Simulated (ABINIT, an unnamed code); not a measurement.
# Excitons of KF (Pm-3m): kernels and approximations, part 2 of 3

Aim: the absorption spectrum of KF (Pm-3m) with electron-hole interaction, and what each part of the kernel does.

ABINIT 10.8.3.22 (patched build) and the unnamed code; LDA and many-body steps on it, plane waves. Known limits of the many-body steps: not at the basis limit; coarse k mesh; bindings not settled in the k mesh.

So far. Step 5 (Excitons): The lowest state lies at 8.382 eV, 1.699 eV under the direct gap. Step 6 (Triplet (no exchange term)): The lowest triplet lies at 8.320 eV; without spin-orbit coupling triplets are dark, so no spectrum is read.

## 7. Beyond Tamm-Dancoff

Level of this step: Bethe-Salpeter equation on LDA with a scissors shift, plane waves, norm-conserving pseudopotentials (ABINIT).

run.abi

```
acell 3*1.0 Angstrom
rprim 
  3.258955000000 0.000000000000 0.000000000000
  0.000000000000 3.258955000000 0.000000000000
  0.000000000000 0.000000000000 3.258955000000
ntypat 2
znucl 19 9
natom 2
typat 1 2
xred 
  0.000000000000 0.000000000000 0.000000000000
  0.500000000000 0.500000000000 0.500000000000
pp_dirpath "pseudos"
pseudos "K.upf, F.upf"
ecut 36
ngkpt 4 4 4
nshiftk 1
shiftk 0 0 0
kptopt 1
chksymbreak 0
istwfk *1
occopt 1
irdwfk 1
optdriver 99
bs_calctype 1
mbpt_sciss 4.093 eV
bs_loband 6
nband 11
bs_exchange_term 1
bs_coulomb_term 11
bs_coupling 1
bs_algorithm 1
bs_freq_mesh 0 14 0.1 eV
zcut 0.15 eV
ecuteps 3.6
ecutwfn 18
inclvkb 2
irdscr 1
indata_prefix "in"
outdata_prefix "out"
tmpdata_prefix "tmp"
```

On the command line:

```
$ abinit run.abi > log
```

Numbers of over 12 decimals in the logs are rounded to 6 here.

What it wrote:

```text
.Version 10.8.3.22 of ABINIT. v10.8.2 released Aug 2026.

 Symmetries : space group Pm -3 m (#221); Bravais cP (primitive cubic)
[... echo of the input left out ...]
== DATASET  1 ==================================================================
-   mpi_nproc: 1, omp_nthreads: -1 (-1 if OMP is not activated)

--- !DatasetInfo
iteration_state: {dtset: 1, }
dimensions: {natom: 2, nkpt: 10, mband: 11, nsppol: 1, nspinor: 1, nspden: 1, mpw: 872, }
cutoff_energies: {ecut:  18.0, pawecutdg:  -1.0, }
electrons: {nelect:   1.60000000E+01, charge:   0.00000000E+00, occopt:   1.00000000E+00, tsmear:   1.00000000E-02, }

 Exciton: Calculation of dielectric properties by solving the Bethe-Salpeter equation
 in frequency domain and reciprocal space on a transitions basis set.
 Based on a program developed by L. Reining, V. Olevano, F. Sottile,
 S. Albrecht, and G. Onida. Incorporated in ABINIT by M. Giantomassi.

.Using double precision arithmetic ; gwpc =  8

[... cell and pseudopotentials left out ...]
--------------------------------------------------------------------------------

 ==== K-mesh for the wavefunctions ====
 Number of points in the irreducible wedge :    10
[... list of points left out ...]
 Together with 48 symmetry operations and time-reversal symmetry
 yields    64 points in the full Brillouin Zone.

 ==== Q-mesh for the screening function ====
 Number of points in the irreducible wedge :    10
[... list of points left out ...]
 Together with 48 symmetry operations and time-reversal symmetry
 yields    64 points in the full Brillouin Zone.

 vcoul_init : cutoff-mode = AUXILIARY_FUNCTION
 q-points for optical limit:   1
     1)      0.000010    0.000020    0.000030
 setmesh: FFT mesh size selected  =    18x   18x   18
[...]
q = (  0.000000  0.000000  0.980161) [r.l.u.]
 q = (  0.980161  0.000000  0.000000) [r.l.u.]
 q = (  0.000000  0.980161  0.000000) [r.l.u.]
 q = (  0.000000  0.000000  0.980161) [r.l.u.]
 Number of electrons calculated from density =   15.9808; Expected =   16.0000
 average of density, n =  0.068417
 r_s =    1.5168
 omega_plasma =   25.2312 [eV]

. Writing resonant excitonic Hamiltonian on file out_BSR; file size=   0.00 [Gb].
. Writing coupling excitonic Hamiltonian on file out_BSC; file size=   0.00 [Gb].
. Direct diagonalization of the full excitonic Hamiltonian, Matrix size= 1152
. Using LAPACK sequential version to solve FHv = ev with H positive definite.
 First excitonic eigenvalue:    8.38 [eV].
 Last  excitonic eigenvalue:   15.82 [eV].

 GW  direct gap      10.08  0.00 [eV]
 EXC direct gap       8.38  0.00 [eV]
 EXC binding energy   1.70  0.00 [eV]

 Excitonic eigenvalues up to the GW energy gap [eV]
577 (  8.38  0.00)
578 (  8.38  0.00)
579 (  8.38  0.00)
[...]
587 ( 10.00  0.00)
588 ( 10.00  0.00)

 Macroscopic dielectric function:
 omega [eV] <KS_RPA_nlf>  <GW_RPA_nlf>  <BSE>
   0.0000   1.4839   0.0000   1.3326   0.0000   1.4261  -0.0000
   0.1000   1.4839   0.0002   1.3326   0.0001   1.4261   0.0001
   0.2000   1.4841   0.0004   1.3327   0.0001   1.4263   0.0003
[...]
0.8000   1.4879   0.0015   1.3338   0.0005   1.4289   0.0011
   0.9000   1.4890   0.0017   1.3342   0.0005   1.4296   0.0012

 Writing KS-RPA macroscopic dielectric function without local fields to file: out_RPA_NLF_MDF
 Writing GW-RPA macroscopic dielectric function without local fields to file: out_GW_NLF_MDF
 Writing EXC Macroscopic dielectric function to file: out_EXC_MDF

== END DATASET(S) ==============================================================
================================================================================

 -outvars: echo values of variables after computation  --------
           etotal      0.0000000000E+00
            nband          11
             nkpt          10
          spgroup         221
 [... the other variables as echoed above ...]

 Calculation completed.
```

Numbers from this step:

```
direct gap of the transition levels              : 10.08 eV
transitions in the window                        : 576
lowest state                                     : 8.38 eV
binding of the lowest state below the direct gap : 1.701 eV
Coulomb term of one mesh cell                    : 1.499 eV
```

The binding is 1.1 times the screened Coulomb term of one mesh cell (1.50 eV), so it is not shown settled.

The lowest state lies at 8.380 eV, 1.701 eV under the direct gap.

The ε₂ has structure finer than the step of the table below, so its rows give means over 0.25 eV, whole bins alone (the curve runs from 0 to 13.9 eV). Peaks (eV: height): BSE 8.400: 3.31, 9.600: 3.48, 10.400: 1.91, 11.800: 1.25; no electron-hole interaction 10.100: 0.648, 11.600: 1.20, 12.600: 2.09, 13.400: 3.41; Kohn-Sham, no shift 6.000: 0.653, 7.500: 1.20, 8.500: 2.07, 9.300: 3.37, 11.600: 1.18.

Mean over the three Cartesian directions of q; broadening 0.15 eV; transition window only. Limits: finite bands, cutoff and mesh; coarse k mesh; exciton not shown settled in the k mesh. Table of ε₂ by photon energy; means over each step:

| photon energy (eV) | BSE | no electron-hole interaction | Kohn-Sham, no shift |
| --- | --- | --- | --- |
| 0.25 | 3.4e-4 | 1.5e-4 | 5.0e-4 |
| 0.50 | 6.7e-4 | 3.0e-4 | 9.3e-4 |
| 0.75 | 0.00100 | 4.5e-4 | 0.00140 |
| 1.00 | 0.00133 | 6.0e-4 | 0.00191 |
| 1.25 | 0.00169 | 7.5e-4 | 0.00248 |
| 1.50 | 0.00204 | 9.0e-4 | 0.00301 |
| 1.75 | 0.00244 | 0.00106 | 0.00360 |
| 2.00 | 0.00284 | 0.00123 | 0.00423 |
| 2.25 | 0.00330 | 0.00140 | 0.00495 |
| 2.50 | 0.00375 | 0.00157 | 0.00573 |
| 2.75 | 0.00428 | 0.00175 | 0.00662 |
| 3.00 | 0.00482 | 0.00197 | 0.00761 |
| 3.25 | 0.00544 | 0.00215 | 0.00875 |
| 3.50 | 0.00611 | 0.00240 | 0.0101 |
| 3.75 | 0.00688 | 0.00265 | 0.0117 |
| 4.00 | 0.00775 | 0.0029 | 0.0137 |
| 4.25 | 0.00874 | 0.00315 | 0.0162 |
| 4.50 | 0.00988 | 0.00343 | 0.0196 |
| 4.75 | 0.0112 | 0.00377 | 0.0244 |
| 5.00 | 0.0128 | 0.00410 | 0.0322 |
| 5.25 | 0.0147 | 0.00445 | 0.0466 |
| 5.50 | 0.0170 | 0.00490 | 0.0841 |
| 5.75 | 0.0199 | 0.00532 | 0.243 |
| 6.00 | 0.0236 | 0.00587 | 0.521 |
| 6.25 | 0.0284 | 0.00645 | 0.231 |
| 6.50 | 0.0349 | 0.00710 | 0.117 |
| 6.75 | 0.0441 | 0.00785 | 0.117 |
| 7.00 | 0.0580 | 0.00871 | 0.177 |
| 7.25 | 0.0808 | 0.00971 | 0.442 |
| 7.50 | 0.123 | 0.0109 | 0.978 |
| 7.75 | 0.220 | 0.0123 | 0.611 |
| 8.00 | 0.547 | 0.0141 | 0.868 |
| 8.25 | 1.99 | 0.0163 | 1.75 |
| 8.50 | 2.14 | 0.0193 | 1.93 |
| 8.75 | 0.682 | 0.0235 | 1.31 |
| 9.00 | 0.472 | 0.0298 | 1.19 |
| 9.25 | 0.874 | 0.0409 | 2.64 |
| 9.50 | 2.61 | 0.0659 | 2.72 |
| 9.75 | 1.82 | 0.153 | 2.51 |
| 10.00 | 0.720 | 0.470 | 1.89 |
| 10.25 | 1.10 | 0.354 | 0.887 |
| 10.50 | 1.60 | 0.137 | 0.630 |
| 10.75 | 1.04 | 0.111 | 0.816 |
| 11.00 | 0.916 | 0.145 | 0.898 |
| 11.25 | 0.856 | 0.291 | 0.638 |
| 11.50 | 0.798 | 0.847 | 0.960 |
| 11.75 | 1.19 | 0.771 | 0.867 |
| 12.00 | 1.06 | 0.652 | 0.336 |
| 12.25 | 0.767 | 1.47 | 0.252 |
| 12.50 | 0.840 | 1.93 | 0.200 |
| 12.75 | 0.563 | 1.61 | 0.0857 |
| 13.00 | 0.312 | 1.08 | 0.0524 |
| 13.25 | 0.363 | 1.97 | 0.0382 |
| 13.50 | 0.422 | 2.98 | 0.0302 |
| 13.75 | 0.368 | 2.48 | 0.0247 |

## 8. RPA with local fields (no direct term)

Changes to run.abi since step 7:

```diff
@@ -27,8 +27,8 @@
 bs_loband 6
-nband 11
+nband 12
 bs_exchange_term 1
-bs_coulomb_term 11
-bs_coupling 1
-bs_algorithm 1
-bs_freq_mesh 0 14 0.1 eV
+bs_coulomb_term 0
+bs_coupling 0
+bs_algorithm 2
+bs_freq_mesh 0 16 0.1 eV
 zcut 0.15 eV
@@ -38,2 +38,4 @@
 irdscr 1
+bs_haydock_niter 300
+bs_haydock_tol -0.02 0
 indata_prefix "in"
```

On the command line:

```
$ abinit run.abi > log
```

What it wrote:

```text
.Version 10.8.3.22 of ABINIT. v10.8.2 released Aug 2026.

 Symmetries : space group Pm -3 m (#221); Bravais cP (primitive cubic)
[... echo of the input left out ...]
== DATASET  1 ==================================================================
-   mpi_nproc: 1, omp_nthreads: -1 (-1 if OMP is not activated)

--- !DatasetInfo
iteration_state: {dtset: 1, }
dimensions: {natom: 2, nkpt: 10, mband: 12, nsppol: 1, nspinor: 1, nspden: 1, mpw: 872, }
cutoff_energies: {ecut:  18.0, pawecutdg:  -1.0, }
[...]
0.1000   1.5325   0.0002   1.3690   0.0001   1.3635   0.0001
   0.2000   1.5327   0.0004   1.3691   0.0001   1.3636   0.0001
[...]
0.8000   1.5367   0.0016   1.3703   0.0005   1.3648   0.0005
   0.9000   1.5378   0.0018   1.3707   0.0006   1.3651   0.0005

== END DATASET(S) ==============================================================
================================================================================

 -outvars: echo values of variables after computation  --------
           etotal      0.0000000000E+00
            nband          12
             nkpt          10
          spgroup         221
 [... the other variables as echoed above ...]

 Calculation completed.
```

This step gave:

```yaml
direct_gap_of_the_transition_levels: 10.08 eV
transitions_in_the_window: 768
```

## 9. Dielectric constant by perturbation theory

This step: unnamed code; DFT, LDA, linear response to an electric field, plane waves, PAW.

ε∞ sets how strongly the crystal screens. Perturbation theory gives it with local fields and without a sum over empty bands.

input.yaml

```yaml
crystal:
  lattice:
    - [3.258955, 0.0, 0.0]
    - [0.0, 3.258955, 0.0]
    - [0.0, 0.0, 3.258955]
  atoms:
    - { symbol: K, position: [0.0, 0.0, 0.0] }
    - { symbol: F, position: [0.5, 0.5, 0.5] }
kpoints:
  mp_grid: { grid: [6, 6, 6] }
hamiltonian:
  xc: lda
scf:
  occupations: { method: fixed }
dielectric: {}
```

On the command line:

```
$ dft run input.yaml --threads 1 --pin off --max-ram 1382MiB --backend cpu --events-out ev --progress --plain --runs-dir out
```

What it wrote:

```text
Engine: dft, aarch64-unknown-linux-gnu
Pseudopotentials: kind: paw
Pseudopotential: K, paw, valence charge 9, recommended cutoff 420 eV (normal), K.paw
Pseudopotential: F, paw, valence charge 7, recommended cutoff 420 eV (normal), F.paw
Functional definition: SPW92
  exchange = slater_x
  correlation = pw_c
Crystal: 2 atoms, lattice volume = 34.613 Å³
[...]
Born effective charges Z* (e; rows j = field, columns β = displacement):
    site 0:
         1.17158    0.00000   -0.00000
        -0.00000    1.17158    0.00000
         0.00000    0.00000    1.17158
    site 1:
        -1.17158    0.00000    0.00000
         0.00000   -1.17158    0.00000
         0.00000    0.00000   -1.17158
  Z* charge neutrality: 7.263e-7 e pre-enforcement
  k-mesh period / interband length: 19.6 Å / 0.91 Å = 21.57 at k = (0.0000, 0.0000, 0.0000), direct gap 5.976 eV — 14 or more, which is no proof of convergence
[key lines of the parts left out:]
SCF converged after 7 iterations
Free energy (F): -2292.563868 eV
Fermi energy:    2.212490 eV
```

Elapsed: 4.1 s, on 1 thread; peak memory 0.29 GiB.

The field response gives a mean ε∞ of 2.18, which the model screening below takes as its input.

## 10. Model screening

This step: ABINIT 10.8.3.22 (patched build); Bethe-Salpeter equation on LDA with a scissors shift, plane waves, norm-conserving pseudopotentials.

Changes to run.abi since step 8:

```diff
@@ -29,3 +29,3 @@
 bs_exchange_term 1
-bs_coulomb_term 0
+bs_coulomb_term 21
 bs_coupling 0
@@ -37,3 +37,4 @@
 inclvkb 2
-irdscr 1
+mdf_epsinf 2.18
+irdden 1
 bs_haydock_niter 300
```

On the command line:

```
$ abinit run.abi > log
```

What it wrote:

```text
.Version 10.8.3.22 of ABINIT. v10.8.2 released Aug 2026.

 Symmetries : space group Pm -3 m (#221); Bravais cP (primitive cubic)
[... echo of the input left out ...]
== DATASET  1 ==================================================================
-   mpi_nproc: 1, omp_nthreads: -1 (-1 if OMP is not activated)

--- !DatasetInfo
iteration_state: {dtset: 1, }
dimensions: {natom: 2, nkpt: 10, mband: 12, nsppol: 1, nspinor: 1, nspden: 1, mpw: 872, }
cutoff_energies: {ecut:  18.0, pawecutdg:  -1.0, }
[...]
0.1000   1.5325   0.0002   1.3690   0.0001   1.4658   0.0001
   0.2000   1.5327   0.0004   1.3691   0.0001   1.4660   0.0003
[...]
0.8000   1.5367   0.0016   1.3703   0.0005   1.4686   0.0011
   0.9000   1.5378   0.0018   1.3707   0.0006   1.4694   0.0012

== END DATASET(S) ==============================================================
================================================================================

 -outvars: echo values of variables after computation  --------
           etotal      0.0000000000E+00
            nband          12
             nkpt          10
          spgroup         221
 [... the other variables as echoed above ...]

 Calculation completed.
```

Numbers from this step:

```
direct gap of the transition levels : 10.08 eV
transitions in the window           : 768
Coulomb term of one mesh cell       : 1.441 eV
```

## 11. Empty states on the mesh, 6×6×6 mesh, 22 bands

This step: DFT, LDA, plane waves, norm-conserving pseudopotentials.

run.abi

```
acell 3*1.0 Angstrom
rprim 
  3.258955000000 0.000000000000 0.000000000000
  0.000000000000 3.258955000000 0.000000000000
  0.000000000000 0.000000000000 3.258955000000
ntypat 2
znucl 19 9
natom 2
typat 1 2
xred 
  0.000000000000 0.000000000000 0.000000000000
  0.500000000000 0.500000000000 0.500000000000
pp_dirpath "pseudos"
pseudos "K.upf, F.upf"
ecut 36
ngkpt 6 6 6
nshiftk 1
shiftk 0.11 0.21 0.31
kptopt 3
chksymbreak 0
iscf -2
irdden 1
istwfk *1
nband 22
nbdbuf 4
tolwfr 1e-09
nstep 60
prtvol 0
indata_prefix "in"
outdata_prefix "out"
tmpdata_prefix "tmp"
```

On the command line:

```
$ abinit run.abi > log
```

What it wrote:

```text
.Version 10.8.3.22 of ABINIT. v10.8.2 released Aug 2026.

 Symmetries : space group Pm -3 m (#221); Bravais cP (primitive cubic)
[... echo of the input left out ...]
== DATASET  1 ==================================================================
-   mpi_nproc: 1, omp_nthreads: -1 (-1 if OMP is not activated)

--- !DatasetInfo
iteration_state: {dtset: 1, }
dimensions: {natom: 2, nkpt: 216, mband: 22, nsppol: 1, nspinor: 1, nspden: 1, mpw: 2435, }
cutoff_energies: {ecut:  36.0, pawecutdg:  -1.0, }
[...]
-0.94676   -0.64944   -0.33049   -0.32996   -0.32968    0.02452    0.02588    0.02612
   0.25075    0.32829    0.32944    0.52908    0.52964    0.53128    0.76593    0.77257
   0.77841    0.80216    0.81619    0.97366    0.97610    0.98054
 prteigrs : prtvol=0 or 1, do not print more k-points.

== END DATASET(S) ==============================================================
================================================================================

 -outvars: echo values of variables after computation  --------
            nband          22
             nkpt         216
          spgroup         221
 [... the other variables as echoed above ...]

 Calculation completed.
```

This step gave:

| Property | Result |
| --- | --- |
| gap | 6.066 eV |
| k of the valence top | 0.0183, -0.465, -0.4483 |
| k of the conduction bottom | 0.0183, 0.035, 0.0517 |
| least direct gap | 6.112 eV |
| k points computed | 216 |
| lowest point of the top converged band, above the valence top | 20.59 eV |

On this mesh the gap is 6.066 eV.

## 12. Denser, shifted k mesh (6×6×6)

This step: Bethe-Salpeter equation on LDA with a scissors shift, plane waves, norm-conserving pseudopotentials.

Changes to run.abi since step 11:

```diff
@@ -20,10 +20,23 @@
 chksymbreak 0
-iscf -2
+istwfk *1
+occopt 1
+irdwfk 1
+optdriver 99
+bs_calctype 1
+mbpt_sciss 4.093 eV
+bs_loband 6
+nband 12
+bs_exchange_term 1
+bs_coulomb_term 21
+bs_coupling 0
+bs_algorithm 2
+bs_freq_mesh 0 16 0.1 eV
+zcut 0.15 eV
+ecuteps 3
+ecutwfn 18
+inclvkb 2
+mdf_epsinf 2.18
 irdden 1
-istwfk *1
-nband 22
-nbdbuf 4
-tolwfr 1e-09
-nstep 60
-prtvol 0
+bs_haydock_niter 300
+bs_haydock_tol -0.02 0
 indata_prefix "in"
```

On the command line:

```
$ abinit run.abi > log
```

What it wrote:

```text
.Version 10.8.3.22 of ABINIT. v10.8.2 released Aug 2026.

 Symmetries : space group Pm -3 m (#221); Bravais cP (primitive cubic)
[... echo of the input left out ...]
== DATASET  1 ==================================================================
-   mpi_nproc: 1, omp_nthreads: -1 (-1 if OMP is not activated)

--- !DatasetInfo
iteration_state: {dtset: 1, }
dimensions: {natom: 2, nkpt: 216, mband: 12, nsppol: 1, nspinor: 1, nspden: 1, mpw: 873, }
cutoff_energies: {ecut:  18.0, pawecutdg:  -1.0, }
[...]
0.1000   1.5346   0.0002   1.3713   0.0001   1.4822   0.0001
   0.2000   1.5348   0.0004   1.3714   0.0001   1.4824   0.0003
[...]
0.8000   1.5387   0.0016   1.3726   0.0005   1.4852   0.0012
   0.9000   1.5398   0.0018   1.3730   0.0006   1.4860   0.0013

== END DATASET(S) ==============================================================
================================================================================

 -outvars: echo values of variables after computation  --------
           etotal      0.0000000000E+00
            nband          12
             nkpt         216
          spgroup         221
 [... the other variables as echoed above ...]

 Calculation completed.
```

Numbers from this step:

- direct gap of the transition levels: 10.21 eV
- transitions in the window: 2592
- Coulomb term of one mesh cell: 0.9605 eV

## 13. Empty states on the mesh, 8×8×8 mesh, 22 bands

This step: DFT, LDA, plane waves, norm-conserving pseudopotentials.

run.abi

```
acell 3*1.0 Angstrom
rprim 
  3.258955000000 0.000000000000 0.000000000000
  0.000000000000 3.258955000000 0.000000000000
  0.000000000000 0.000000000000 3.258955000000
ntypat 2
znucl 19 9
natom 2
typat 1 2
xred 
  0.000000000000 0.000000000000 0.000000000000
  0.500000000000 0.500000000000 0.500000000000
pp_dirpath "pseudos"
pseudos "K.upf, F.upf"
ecut 36
ngkpt 8 8 8
nshiftk 1
shiftk 0.11 0.21 0.31
kptopt 3
chksymbreak 0
iscf -2
irdden 1
istwfk *1
nband 22
nbdbuf 4
tolwfr 1e-09
nstep 60
prtvol 0
indata_prefix "in"
outdata_prefix "out"
tmpdata_prefix "tmp"
```

On the command line:

```
$ abinit run.abi > log
```

What it wrote:

```text
.Version 10.8.3.22 of ABINIT. v10.8.2 released Aug 2026.

 Symmetries : space group Pm -3 m (#221); Bravais cP (primitive cubic)
[... echo of the input left out ...]
== DATASET  1 ==================================================================
-   mpi_nproc: 1, omp_nthreads: -1 (-1 if OMP is not activated)

--- !DatasetInfo
iteration_state: {dtset: 1, }
dimensions: {natom: 2, nkpt: 512, mband: 22, nsppol: 1, nspinor: 1, nspden: 1, mpw: 2437, }
cutoff_energies: {ecut:  36.0, pawecutdg:  -1.0, }
[...]
-0.94684   -0.64942   -0.33018   -0.32988   -0.32972    0.02532    0.02610    0.02623
   0.24886    0.32748    0.32813    0.53026    0.53057    0.53151    0.77056    0.77511
   0.77853    0.80339    0.81223    0.97287    0.97428    0.97691
 prteigrs : prtvol=0 or 1, do not print more k-points.

== END DATASET(S) ==============================================================
================================================================================

 -outvars: echo values of variables after computation  --------
            nband          22
             nkpt         512
          spgroup         221
 [... the other variables as echoed above ...]

 Calculation completed.
```

This step gave:

```yaml
gap: 6.010 eV
k_of_the_valence_top: 0.0138, -0.4737, -0.4612
k_of_the_conduction_bottom: 0.0138, 0.0263, 0.0388
least_direct_gap: 6.058 eV
k_points_computed: 512
lowest_point_of_the_top_converged_band_above_the_valence_top: 20.55 eV
```

On this mesh the gap is 6.010 eV.

[end of part 2 of 3]

[Paths, hosts, dates, memory and timing lines, banners, echoed tables and standing remarks are left out of the program output.]

[Logs are printed without paths, hosts, clocks, repeated set-up lines and the standing remarks that a program may print on its own settings, such as how far it seeks lower states.]

[Runs of the session that timed out or met a known fault of the program may be left out.]

[Hosts, paths, dates, database ids (printed as entryN), source tags and the programs' standing remarks are cut or masked in the printed files.]

[G0W0 gaps are taken among the corrected bands and points alone; a level outside them can change the order at an edge.]

[Where the unnamed code stands beside ABINIT at settings called matched, ABINIT's density can come from a denser mesh and the files from another edition; pairs whose starting gaps differed by over 0.03 eV were left out, so agreement reads better than it is.]
